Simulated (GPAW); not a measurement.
# Cost against accuracy in the optics of AgI (Iodargyrite), part 2 of 2

Aim: to see which settings the spectrum of AgI (Iodargyrite) depends on, and what each costs. The cell comes from an older database entry, whose edges can differ from later determinations, mostly by under a per cent.

GPAW 26.7.0; DFT, PBE, plane-wave PAW (GPAW data sets), scalar-relativistic, RPA, optical limit.

So far, electronic dielectric constant ε∞, mean over x, y and z (by symmetry where fewer were run): step 4 (dielectric function, RPA) 4.93.

The database entry behind the starting cell is an old determination (1935), so it need not match the best structure at ambient conditions.

## (8) Scissors of 1.6 eV

df.py reads:

```python
from gpaw.response.df import DielectricFunction

df = DielectricFunction('full.gpw', frequencies={'type': 'nonlinear', 'domega0': 0.03, 'omega2': 8},
                        ecut=50,
                        eta=0.15,
                        nbands=120,
                        eshift=1.6,
                        txt='df.txt')
for direction in ['x', 'z']:
    df.get_dielectric_function(xc='RPA', direction=direction, filename=f'df_{direction}.csv')
```

Started as:

```bash
OMP_NUM_THREADS=1 python df.py
```

Numbers of over 12 decimals in the logs are rounded to 6 here.

What it wrote:

```text
Using integrator: PointIntegrator
NonLinearFrequencyDescriptor(from 0.000 to 98.221 eV, 539 points)
Nonperiodic BCs:  [False False False]
Using integrator: PointIntegrator
NonLinearFrequencyDescriptor(from 0.000 to 98.221 eV, 539 points)
Nonperiodic BCs:  [False False False]

Calculating chi0 body with:
    Ground state adapter containing:
    Number of spins: 1
    Number of kpoints: 324
    Number of irreducible kpoints: 43
    Number of completely occupied states: 24
    Number of partially occupied states: 24

    Linear response parametrization:
    q_c: [0.0, 0.0, 0.0]
[...]
Calculating chi0 optical extensions with:
    Ground state adapter containing:
    Number of spins: 1
    Number of kpoints: 324
    Number of irreducible kpoints: 43
    Number of completely occupied states: 24
    Number of partially occupied states: 24

    Linear response parametrization:
    Number of frequency points: 539
    Planewave cutoff: 50.0
    Number of bands: 120
    Number of planewaves: 111
    Broadening (eta): 0.15
Integrating chi0 head and wings.

Symmetries of q_c:
    Direct symmetries (Uq -> q): 6
    Indirect symmetries (TUq -> q): 6
In total 12 allowed symmetries.

43 groups of equivalent kpoints. 86.728395% reduction.

Integral kind: spectral function wings
```

It took 1.8 min on 1 thread of Arm Neoverse V1, shared host; peak memory 0.57 GiB.

Numbers from this step:

```
electronic dielectric constant ε∞, mean over x, y and z (by symmetry where fewer were run) : 4.004
main peak of Im epsilon, first axis                                                        : 7.694 eV
```

The runs together, line E ∥ x. The Im ε, E ∥ x by photon energy; read off at these points:

| photon energy (eV) | base run | scissors of 1.6 eV |
| --- | --- | --- |
| 0.00 | 0 | 0 |
| 0.50 | 0.0447 | 0.0108 |
| 1.00 | 0.162 | 0.0231 |
| 1.50 | 0.583 | 0.0396 |
| 2.00 | 1.14 | 0.0671 |
| 2.50 | 1.45 | 0.145 |
| 2.62 | 1.86 | 0.197 |
| 3.00 | 1.45 | 0.780 |
| 3.50 | 2.66 | 1.09 |
| 4.00 | 3.66 | 1.08 |
| 4.50 | 4.06 | 1.44 |
| 4.70 | 4.28 | 1.72 |
| 5.00 | 3.65 | 2.44 |
| 5.50 | 3.84 | 3.95 |
| 6.00 | 5.21 | 3.86 |
| 6.07 | 5.42 | 4.04 |
| 6.50 | 4.61 | 3.86 |
| 7.00 | 4.58 | 3.74 |
| 7.50 | 4.23 | 4.77 |
| 7.67 | 4.28 | 5.44 |
| 8.00 | 3.98 | 4.56 |
| 8.50 | 2.82 | 4.46 |
| 9.00 | 2.74 | 4.25 |
| 9.50 | 2.10 | 4.26 |
| 10.00 | 1.78 | 3.20 |
| 10.50 | 1.66 | 2.67 |
| 11.00 | 1.33 | 2.36 |
| 11.50 | 1.27 | 1.81 |
| 12.00 | 0.974 | 1.73 |
| 12.50 | 0.874 | 1.37 |
| 13.00 | 0.830 | 1.32 |
| 13.50 | 0.768 | 1.03 |

ε∞ goes from 4.93 to 4.00 and the main peak goes from 6.09 to 7.69 eV, at about the same cost with the bands' step included (this step alone took 1.8 min, against 1.8 min).

## (9) Scissors of 2 eV

df.py, as its differences from that of step 8:

```diff
@@ -6,3 +6,3 @@
                         nbands=120,
-                        eshift=1.6,
+                        eshift=2.0,
                         txt='df.txt')
```

Started as:

```bash
OMP_NUM_THREADS=1 python df.py
```

What it wrote:

```text
Using integrator: PointIntegrator
NonLinearFrequencyDescriptor(from 0.000 to 98.221 eV, 539 points)
Nonperiodic BCs:  [False False False]
Using integrator: PointIntegrator
NonLinearFrequencyDescriptor(from 0.000 to 98.221 eV, 539 points)
Nonperiodic BCs:  [False False False]

Calculating chi0 body with:
    Ground state adapter containing:
    Number of spins: 1
    Number of kpoints: 324
    Number of irreducible kpoints: 43
    Number of completely occupied states: 24
    Number of partially occupied states: 24

    Linear response parametrization:
    q_c: [0.0, 0.0, 0.0]
[...]
Calculating chi0 optical extensions with:
    Ground state adapter containing:
    Number of spins: 1
    Number of kpoints: 324
    Number of irreducible kpoints: 43
    Number of completely occupied states: 24
    Number of partially occupied states: 24

    Linear response parametrization:
    Number of frequency points: 539
    Planewave cutoff: 50.0
    Number of bands: 120
    Number of planewaves: 111
    Broadening (eta): 0.15
Integrating chi0 head and wings.

Symmetries of q_c:
    Direct symmetries (Uq -> q): 6
    Indirect symmetries (TUq -> q): 6
In total 12 allowed symmetries.

43 groups of equivalent kpoints. 86.728395% reduction.

Integral kind: spectral function wings
```

Elapsed: 1.9 min, on 1 thread; peak memory 0.57 GiB.

Numbers from this step:

* electronic dielectric constant ε∞, mean over x, y and z (by symmetry where fewer were run): 3.849
* main peak of Im epsilon, first axis: 8.097 eV

The runs together, line E ∥ x. Im ε, E ∥ x against photon energy; read off at these points:

| photon energy (eV) | base run | scissors of 2 eV |
| --- | --- | --- |
| 0.00 | 0 | 0 |
| 0.50 | 0.0447 | 0.00861 |
| 1.00 | 0.162 | 0.0182 |
| 1.50 | 0.583 | 0.0301 |
| 2.00 | 1.14 | 0.0472 |
| 2.50 | 1.45 | 0.0786 |
| 2.62 | 1.86 | 0.0915 |
| 3.00 | 1.45 | 0.189 |
| 3.50 | 2.66 | 0.604 |
| 4.00 | 3.66 | 1.16 |
| 4.50 | 4.06 | 1.46 |
| 4.70 | 4.28 | 1.81 |
| 5.00 | 3.65 | 1.47 |
| 5.50 | 3.84 | 2.68 |
| 6.00 | 5.21 | 3.68 |
| 6.07 | 5.42 | 3.55 |
| 6.50 | 4.61 | 4.08 |
| 7.00 | 4.58 | 3.68 |
| 7.50 | 4.23 | 3.86 |
| 8.00 | 3.98 | 5.23 |
| 8.09 | 3.74 | 5.46 |
| 8.50 | 2.82 | 4.63 |
| 9.00 | 2.74 | 4.61 |
| 9.50 | 2.10 | 4.28 |
| 10.00 | 1.78 | 4.05 |
| 10.50 | 1.66 | 2.89 |
| 11.00 | 1.33 | 2.79 |
| 11.50 | 1.27 | 2.15 |
| 12.00 | 0.974 | 1.83 |
| 12.50 | 0.874 | 1.70 |
| 13.00 | 0.830 | 1.36 |
| 13.50 | 0.768 | 1.30 |

ε∞ goes from 4.93 to 3.85 and the main peak goes from 6.09 to 8.10 eV, at about the same cost with the bands' step included (this step alone took 1.9 min, against 1.8 min).

## (10) The ladder

Times include the step that made the bands; memory is that of the last step alone.

Times are for 1 thread of Arm Neoverse V1, shared host. The runs compared:

| no. | run | electronic dielectric constant ε∞, mean over x, y and z (by symmetry where fewer were run) | main peak of Im epsilon, first axis (eV) | time | memory (GiB) |
| --- | --- | --- | --- | --- | --- |
| 1 | dielectric function, RPA | 4.935 | 6.094 | 15 min | 0.57 |
| 2 | scissors of 0.4 eV | 4.634 | 6.495 | 15 min | 0.57 |
| 3 | scissors of 0.8 eV | 4.389 | 6.895 | 15 min | 0.57 |
| 4 | scissors of 1.2 eV | 4.183 | 7.293 | 15 min | 0.57 |
| 5 | scissors of 1.6 eV | 4.004 | 7.694 | 15 min | 0.57 |
| 6 | scissors of 2 eV | 3.849 | 8.097 | 15 min | 0.57 |

## (11) Summary of results

```json
{
 "electronic dielectric constant ε∞, mean over x, y and z (by symmetry where fewer were run) (RPA)": "4.93",
 "main peak of Im epsilon, first axis": "6.09 eV"
}
```

In words: ε∞ moves most in “scissors of 2 eV” (-22 %), “scissors of 1.6 eV” (-19 %) and “scissors of 1.2 eV” (-15 %). On the mesh the gap is 1.37 eV and the least direct gap 1.37 eV. Across the runs of step 10 the electronic dielectric constant ε∞, mean over x, y and z (by symmetry where fewer were run) runs from 3.85 (scissors of 2 eV) to 4.93 (dielectric function, RPA). Excitons and phonon-assisted transitions are missing; PBE gaps are as a rule too small, which pulls the onset down and ε∞ up. Spin-orbit coupling is left out although heavy atoms are present. The sum runs over mesh points, so small or evenly spaced maxima can still be ripples of the mesh. In this version of GPAW the matrix elements of the optical limit are incomplete, which can lower ε − 1 by up to a tenth where first-row anions or d states rule, and shift it by more in d metals.

[Machine, clock and banner lines and Python warnings are left out of the logs.]

[Logs are printed without paths, hosts, clocks, repeated set-up lines and the standing remarks that a program may print on its own settings, such as how far it seeks lower states.]

[Hosts, paths, dates, database ids (printed as entryN), source tags and the programs' standing remarks are cut or masked in the printed files.]
